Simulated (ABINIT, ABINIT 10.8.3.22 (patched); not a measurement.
## Ba2H3I (P-3m1): changed settings of a GW run in ABINIT

A base run on Ba2H3I (P-3m1), then changed inputs.

Main program and level: ABINIT 10.8.3.22 (patched build); LDA and many-body steps on it, plane waves.

### 1. The starting structure

Symmetry: P-3m1, No. 164, trigonal system. The conventional cell has a = 4.536 Å, b = 4.536 Å, c = 8.120 Å, α = 90.00°, β = 90.00°, γ = 120.00°. Nearest to Ba lie 7 H at 2.64 to 3.02 Å and 3 I at 3.66 Å. H has 4 Ba at 2.64 to 2.67 Å nearest. H has 6 H at 2.87 Å and 6 Ba at 3.02 Å nearest. Nearest to I lie 6 Ba at 3.66 Å. Farther neighbours and most contacts between anions are not listed.

The cell and positions are those that the Materials Project relaxed with its own functionals (PBE, PBE+U or r2SCAN), kept fixed. Spin-orbit coupling is left out unless a step names it.

### 2. Screening, 3×3×1 mesh, 124 bands, screening to 122.5 eV

This step: ABINIT 10.8.3.22 (patched build); RPA screening on LDA, plane waves, norm-conserving pseudopotentials.

The RPA dielectric matrix is built and inverted for each q.

run.abi reads:

```
acell 3*1.0 Angstrom
rprim 
  4.536403231722 0.000000000020 0.000000000000
  -2.268201615878 3.928640440471 0.000000000000
  0.000000000000 0.000000000000 8.119554120000
ntypat 3
znucl 56 1 53
natom 6
typat 1 1 2 2 2 3
xred 
  0.666666666667 0.333333333333 0.684719380000
  0.333333333333 0.666666666667 0.315280620000
  0.666666666667 0.333333333333 0.356100520000
  0.333333333333 0.666666666667 0.643899480000
  0.000000000000 0.000000000000 0.500000000000
  0.000000000000 0.000000000000 0.000000000000
pp_dirpath "pseudos"
pseudos "Ba.upf, H.upf, I.upf"
ecut 31
ngkpt 3 3 1
nshiftk 1
shiftk 0 0 0
kptopt 1
chksymbreak 0
istwfk *1
occopt 1
irdwfk 1
optdriver 3
nband 124
ecuteps 4.5
inclvkb 2
awtr 1
symchi 1
indata_prefix "in"
outdata_prefix "out"
tmpdata_prefix "tmp"
```

The run is started by

```bash
$ abinit run.abi > log
```

The log of the run:

```text
.Version 10.8.3.22 of ABINIT. v10.8.2 released Aug 2026.

 Symmetries : space group P-3 m 1 (#164); Bravais hP (primitive hexag.)
[... echo of the input left out ...]
== DATASET  1 ==================================================================
-   mpi_nproc: 1, omp_nthreads: -1 (-1 if OMP is not activated)

--- !DatasetInfo
iteration_state: {dtset: 1, }
dimensions: {natom: 6, nkpt: 3, mband: 124, nsppol: 1, nspinor: 1, nspden: 1, mpw: 8061, }
cutoff_energies: {ecut:  31.0, pawecutdg:  -1.0, }
electrons: {nelect:   3.00000000E+01, charge:   0.00000000E+00, occopt:   1.00000000E+00, tsmear:   1.00000000E-02, }

 SCREENING: Calculation of the susceptibility and dielectric matrices

 Based on a program developped by R.W. Godby, V. Olevano, G. Onida, and L. Reining.
 Incorporated in ABINIT by V. Olevano, G.-M. Rignanese, and M. Torrent.
.Using double precision arithmetic ; gwpc =  8

[... cell and pseudopotentials left out ...]
--------------------------------------------------------------------------------

 ==== K-mesh for the wavefunctions ====
 Number of points in the irreducible wedge :     3
[... list of points left out ...]
 Together with 12 symmetry operations and time-reversal symmetry
 yields     9 points in the full Brillouin Zone.

 ==== Q-mesh for the screening function ====
 Number of points in the irreducible wedge :     3
[... list of points left out ...]
 Together with 12 symmetry operations and time-reversal symmetry
 yields     9 points in the full Brillouin Zone.

 setmesh: FFT mesh size selected  =    25x   25x   54
          total number of points  =        33750

 vcoul_init : cutoff-mode = AUXILIARY_FUNCTION
 q-points for optical limit:   1
     1)      0.000010    0.000020    0.000030

- screening: taking advantage of time-reversal symmetry
- Maximum band index for partially occupied states nbvw = 15
- Remaining bands to be divided among processors   nbcw = 109
- Number of bands treated by each node ~109

 Number of electrons calculated from density =   30.0000; Expected =   30.0000
 average of density, n =  0.030721
 r_s =    1.9807
 omega_plasma =   16.9073 [eV]

 calculating chi0 at frequencies [eV] :
  1    0.000000E+00    0.000000E+00
  2    0.000000E+00    1.690732E+01

--------------------------------------------------------------------------------
  q-point number  1        q = ( 0.000000, 0.000000, 0.000000) [r.l.u.]
--------------------------------------------------------------------------------
[... chi0 elements left out ...]
 For q-point:  0.000010 0.000020 0.000030
  dielectric constant =   4.9531
  dielectric constant without local fields =   5.6632

  Average fulfillment of the sum rule on Im[epsilon] for q-point    1 :     86.83  [%]
[... wings left out ...]
  q-point number  2        q = ( 0.333333, 0.000000, 0.000000) [r.l.u.]
--------------------------------------------------------------------------------
[... chi0 elements left out ...]
  Average fulfillment of the sum rule on Im[epsilon] for q-point    2 :     91.09  [%]

 [... 1 further q-points ...]
```

Elapsed: 47 s, on 1 MPI rank of Arm Neoverse V1, shared host; peak memory 0.35 GiB.

Numbers from this step:

- ε∞ with local fields, on this mesh, along the program's q direction: 4.953
- the same without local fields: 5.663
- plasma frequency: 16.91 eV
- plane waves in the screening matrix: 429

Local fields lower ε∞ by 13 %. On a Γ-centred mesh this coarse the value itself is usually too large, while a short band sum pulls it down.

### 3. Base

The self-energy is evaluated for the states that the input lists, and the levels follow from it, in one-shot runs by the linearised quasiparticle equation.

This step: G0W0 on LDA, plane waves, norm-conserving pseudopotentials.

run.abi: that of step 2 with these lines changed.

```diff
@@ -27,8 +27,17 @@
 irdwfk 1
-optdriver 3
+optdriver 4
 nband 124
+gwcalctyp 0
+ecutsigx 31
+symsigma 1
+nkptgw 2
+kptgw 
+  0.0000000000 0.0000000000 0.0000000000
+  0.3333333333 0.3333333333 0.0000000000
+bdgw 
+  14 18
+  14 17
 ecuteps 4.5
-inclvkb 2
-awtr 1
-symchi 1
+irdscr 1
+ppmodel 1
 indata_prefix "in"
```

The run is started by

```bash
$ abinit run.abi > log
```

The log of the run:

```text
.Version 10.8.3.22 of ABINIT. v10.8.2 released Aug 2026.

 Symmetries : space group P-3 m 1 (#164); Bravais hP (primitive hexag.)
[... echo of the input left out ...]
== DATASET  1 ==================================================================
-   mpi_nproc: 1, omp_nthreads: -1 (-1 if OMP is not activated)

--- !DatasetInfo
iteration_state: {dtset: 1, }
dimensions: {natom: 6, nkpt: 3, mband: 124, nsppol: 1, nspinor: 1, nspden: 1, mpw: 8061, }
cutoff_energies: {ecut:  31.0, pawecutdg:  -1.0, }
electrons: {nelect:   3.00000000E+01, charge:   0.00000000E+00, occopt:   1.00000000E+00, tsmear:   1.00000000E-02, }

 SIGMA: Calculation of the GW corrections

 Based on a program developped by R.W. Godby, V. Olevano, G. Onida, and L. Reining.
 Incorporated in ABINIT by V. Olevano, G.-M. Rignanese, and M. Torrent.
.Using double precision arithmetic ; gwpc =  8

[... cell and pseudopotentials left out ...]
--------------------------------------------------------------------------------

 ==== K-mesh for the wavefunctions ====
 Number of points in the irreducible wedge :     3
[... list of points left out ...]
 Together with 12 symmetry operations and time-reversal symmetry
 yields     9 points in the full Brillouin Zone.

 ==== Q-mesh for screening function ====
 Number of points in the irreducible wedge :     3
[... list of points left out ...]
 Together with 12 symmetry operations and time-reversal symmetry
 yields     9 points in the full Brillouin Zone.

 vcoul_init : cutoff-mode = AUXILIARY_FUNCTION
 q-points for optical limit:   1
     1)      0.000010    0.000020    0.000030
 setmesh: FFT mesh size selected  =    40x   40x   80
          total number of points  =       128000

 Number of electrons calculated from density =   30.0000; Expected =   30.0000
 average of density, n =  0.030721
 r_s =    1.9807
 omega_plasma =   16.9073 [eV]

 === KS Band Gaps ===
  >>>> For spin  1
   Minimum direct gap =   2.4719 [eV], located at k-point      :   0.0000  0.0000  0.0000
   Fundamental gap    =   2.3089 [eV], Top of valence bands at :   0.0000  0.0000  0.0000
                                       Bottom of conduction at :   0.3333  0.3333  0.0000
 SIGMA fundamental parameters:
 PLASMON POLE MODEL  1
 number of plane-waves for SigmaX                 8055
 number of plane-waves for SigmaC and W            429
 number of plane-waves for wavefunctions          8055
 number of bands                                   124
 number of independent spin polarizations            1
 number of spinorial components                      1
 number of k-points in IBZ                           3
 number of q-points in IBZ                           3
 number of symmetry operations                      12
 number of k-points in BZ                            9
 number of q-points in BZ                            9
 number of frequencies for dSigma/dE                 9
 frequency step for dSigma/dE [eV]                0.25
 number of omega for Sigma on real axis              0
 max omega for Sigma on real axis  [eV]           0.00
 zcut for avoiding poles [eV]                     0.10

 EPSILON^-1 parameters (SCR file):
 dimension of the eps^-1 matrix on file            429
 dimension of the eps^-1 matrix used               429
 number of plane-waves for wavefunctions          8055
 number of bands                                   124
 number of q-points in IBZ                           3
 number of frequencies                               2
 number of real frequencies                          1
 number of imag frequencies                          1

 matrix elements of self-energy operator (all in [eV])

 Perturbative Calculation

--- !SelfEnergy_ee
iteration_state: {dtset: 1, }
kpoint     : [   0.000,    0.000,    0.000, ]
spin       : 1
KS_gap     :    2.472
QP_gap     :    4.007
Delta_QP_KS:    1.535
data: !SigmaeeData |
     Band     E0 <VxcDFT>   SigX SigC(E0)      Z dSigC/dE  Sig(E)    E-E0       E
       14   1.709 -10.744 -13.929   2.231   0.772  -0.295 -11.481  -0.737   0.972
       15   3.886 -10.469 -13.064   1.705   0.775  -0.291 -11.159  -0.689   3.197
       16   6.358  -8.401  -3.923  -3.447   0.819  -0.221  -7.556   0.845   7.204
       17   6.437  -9.533  -4.745  -3.527   0.813  -0.231  -8.509   1.025   7.461
       18   6.437  -9.533  -4.745  -3.527   0.813  -0.231  -8.509   1.025   7.461

--- !SelfEnergy_ee
iteration_state: {dtset: 1, }
kpoint     : [   0.333,    0.333,    0.000, ]
spin       : 1
KS_gap     :    4.127
QP_gap     :    5.807
Delta_QP_KS:    1.680
data: !SigmaeeData |
     Band     E0 <VxcDFT>   SigX SigC(E0)      Z dSigC/dE  Sig(E)    E-E0       E
       14   2.068 -10.852 -14.136   2.302   0.771  -0.297 -11.609  -0.757   1.311
       15   2.068 -10.852 -14.136   2.302   0.771  -0.297 -11.609  -0.757   1.311
       16   6.195  -8.824  -4.202  -3.489   0.815  -0.227  -7.901   0.923   7.118
       17   6.195  -8.824  -4.202  -3.489   0.815  -0.227  -7.901   0.923   7.118

== END DATASET(S) ==============================================================
================================================================================

 -outvars: echo values of variables after computation  --------
           etotal      0.0000000000E+00
            nband         124
             nkpt           3
          spgroup         164
 [... the other variables as echoed above ...]

 Calculation completed.
```

Elapsed: 38 s, on 1 MPI rank; peak memory 0.35 GiB.

Numbers from this step:

| Property | Result |
| --- | --- |
| G0W0 gap on the points computed | 3.921 eV |
| starting gap on the mesh | 2.309 eV |
| k of the valence top | 0, 0, 0 |
| k of the conduction bottom | 0.3333, 0.3333, 0 |
| Z at the valence top | 0.775 |
| Z at the conduction bottom | 0.815 |
| least direct G0W0 gap on the computed points | 4.007 eV |

The gap on the mesh goes from 2.31 eV to 3.92 eV, a correction of +1.61 eV.

### 4. Coulomb singularity

run.abi: that of step 3 with these lines changed.

```diff
@@ -42,2 +42,3 @@
 ppmodel 1
+gw_icutcoul 0
 indata_prefix "in"
```

The run is started by

```bash
$ abinit run.abi > log
```

The log of the run:

```text
.Version 10.8.3.22 of ABINIT. v10.8.2 released Aug 2026.

 Symmetries : space group P-3 m 1 (#164); Bravais hP (primitive hexag.)
[... echo of the input left out ...]
== DATASET  1 ==================================================================
-   mpi_nproc: 1, omp_nthreads: -1 (-1 if OMP is not activated)

--- !DatasetInfo
iteration_state: {dtset: 1, }
dimensions: {natom: 6, nkpt: 3, mband: 124, nsppol: 1, nspinor: 1, nspden: 1, mpw: 8061, }
cutoff_energies: {ecut:  31.0, pawecutdg:  -1.0, }
electrons: {nelect:   3.00000000E+01, charge:   0.00000000E+00, occopt:   1.00000000E+00, tsmear:   1.00000000E-02, }

 SIGMA: Calculation of the GW corrections

 Based on a program developped by R.W. Godby, V. Olevano, G. Onida, and L. Reining.
 Incorporated in ABINIT by V. Olevano, G.-M. Rignanese, and M. Torrent.
.Using double precision arithmetic ; gwpc =  8

[... cell and pseudopotentials left out ...]
--------------------------------------------------------------------------------

 ==== K-mesh for the wavefunctions ====
 Number of points in the irreducible wedge :     3
[... list of points left out ...]
 Together with 12 symmetry operations and time-reversal symmetry
 yields     9 points in the full Brillouin Zone.

 ==== Q-mesh for screening function ====
 Number of points in the irreducible wedge :     3
[... list of points left out ...]
 Together with 12 symmetry operations and time-reversal symmetry
 yields     9 points in the full Brillouin Zone.

 === Spherical cutoff ===

  Cutoff radius .........    12.8020 [Bohr]
  Volume of the sphere ..    8788.71 [Bohr^3]
 q-points for optical limit:   1
     1)      0.000010    0.000020    0.000030
 setmesh: FFT mesh size selected  =    40x   40x   80
          total number of points  =       128000

[...]
number of omega for Sigma on real axis              0
 max omega for Sigma on real axis  [eV]           0.00
 zcut for avoiding poles [eV]                     0.10

 EPSILON^-1 parameters (SCR file):
 dimension of the eps^-1 matrix on file            429
 dimension of the eps^-1 matrix used               429
 number of plane-waves for wavefunctions          8055
 number of bands                                   124
 number of q-points in IBZ                           3
 number of frequencies                               2
 number of real frequencies                          1
 number of imag frequencies                          1

 matrix elements of self-energy operator (all in [eV])

 Perturbative Calculation

--- !SelfEnergy_ee
iteration_state: {dtset: 1, }
kpoint     : [   0.000,    0.000,    0.000, ]
spin       : 1
KS_gap     :    2.472
QP_gap     :    3.990
Delta_QP_KS:    1.518
data: !SigmaeeData |
     Band     E0 <VxcDFT>   SigX SigC(E0)      Z dSigC/dE  Sig(E)    E-E0       E
       14   1.709 -10.744 -14.319   2.450   0.770  -0.299 -11.610  -0.866   0.843
       15   3.886 -10.469 -13.316   1.826   0.778  -0.285 -11.263  -0.794   3.093
       16   6.358  -8.401  -3.732  -3.773   0.808  -0.237  -7.677   0.725   7.083
[...]
--- !SelfEnergy_ee
iteration_state: {dtset: 1, }
kpoint     : [   0.333,    0.333,    0.000, ]
spin       : 1
KS_gap     :    4.127
QP_gap     :    5.837
Delta_QP_KS:    1.710
data: !SigmaeeData |
     Band     E0 <VxcDFT>   SigX SigC(E0)      Z dSigC/dE  Sig(E)    E-E0       E
[...]
16   6.195  -8.824  -4.005  -3.779   0.806  -0.241  -7.986   0.838   7.033
       17   6.195  -8.824  -4.005  -3.779   0.806  -0.241  -7.986   0.838   7.033

== END DATASET(S) ==============================================================
================================================================================

 -outvars: echo values of variables after computation  --------
           etotal      0.0000000000E+00
            nband         124
             nkpt           3
          spgroup         164
 [... the other variables as echoed above ...]

 Calculation completed.
```

Elapsed: 36 s, on 1 MPI rank; peak memory 0.35 GiB.

Numbers from this step:

| Property | Result |
| --- | --- |
| G0W0 gap on the points computed | 3.940 eV |
| starting gap on the mesh | 2.309 eV |
| k of the valence top | 0, 0, 0 |
| k of the conduction bottom | 0.3333, 0.3333, 0 |
| Z at the valence top | 0.778 |
| Z at the conduction bottom | 0.806 |
| least direct G0W0 gap on the computed points | 3.99 eV |

Against G0W0 in ABINIT (3×3×1 mesh, 124 bands, screening to 122.5 eV, Godby-Needs plasmon pole), the gap moves by +0.019 eV.

### 5. The runs together

Times are wall times on 1 MPI rank of Arm Neoverse V1, shared host, good to a factor of about two. A run's time includes the screening step that it read.

| run | mesh | bands | screening cutoff (eV) | DFT gap (eV) | gap on the mesh (eV) | direct (eV) | ε∞ used | time |
| --- | --- | --- | --- | --- | --- | --- | --- | --- |
| base | 3×3×1 | 124 | 122.5 | 2.309 | 3.921 | 4.007 | 4.95 | 85 s |
| Coulomb singularity | 3×3×1 | 124 | 122.5 | 2.309 | 3.940 | 3.990 | 4.95 | 84 s |

### 6. Results

```
base                : 3.921 eV
Coulomb singularity : 3.940 eV
known limits        : not at the basis limit; no spin-orbit coupling; coarse k mesh
```

What this shows: Coulomb singularity: +0.019 eV against base (keys changed: gw_icutcoul). Bands and cutoff are finite, so the gap is not at the basis limit. The miss can reach some tenths of an eV and take either sign; the mesh is an error of its own. In the G0W0 runs levels were corrected at 2 k points alone, so a gap called «on the mesh» is the least over those, and an edge elsewhere would be missed. The 3×3×1 mesh is coarse for this cell, which bears on the long-range parts of exchange and screening. The many-body steps are scalar-relativistic: spin-orbit coupling is not in them.

[Paths, hosts, dates, memory and timing lines, banners, echoed tables and standing remarks are left out of the program output.]

[Logs are printed without paths, hosts, clocks, repeated set-up lines and the standing remarks that a program may print on its own settings, such as how far it seeks lower states.]

[Runs of the session that timed out or met a known fault of the program may be left out.]

[Hosts, paths, dates, database ids (printed as entryN), source tags and the programs' standing remarks are cut or masked in the printed files.]

[G0W0 gaps are taken among the corrected bands and points alone; a level outside them can change the order at an edge.]

[Where the unnamed code stands beside ABINIT at settings called matched, ABINIT's density can come from a denser mesh and the files from another edition; pairs whose starting gaps differed by over 0.03 eV were left out, so agreement reads better than it is.]
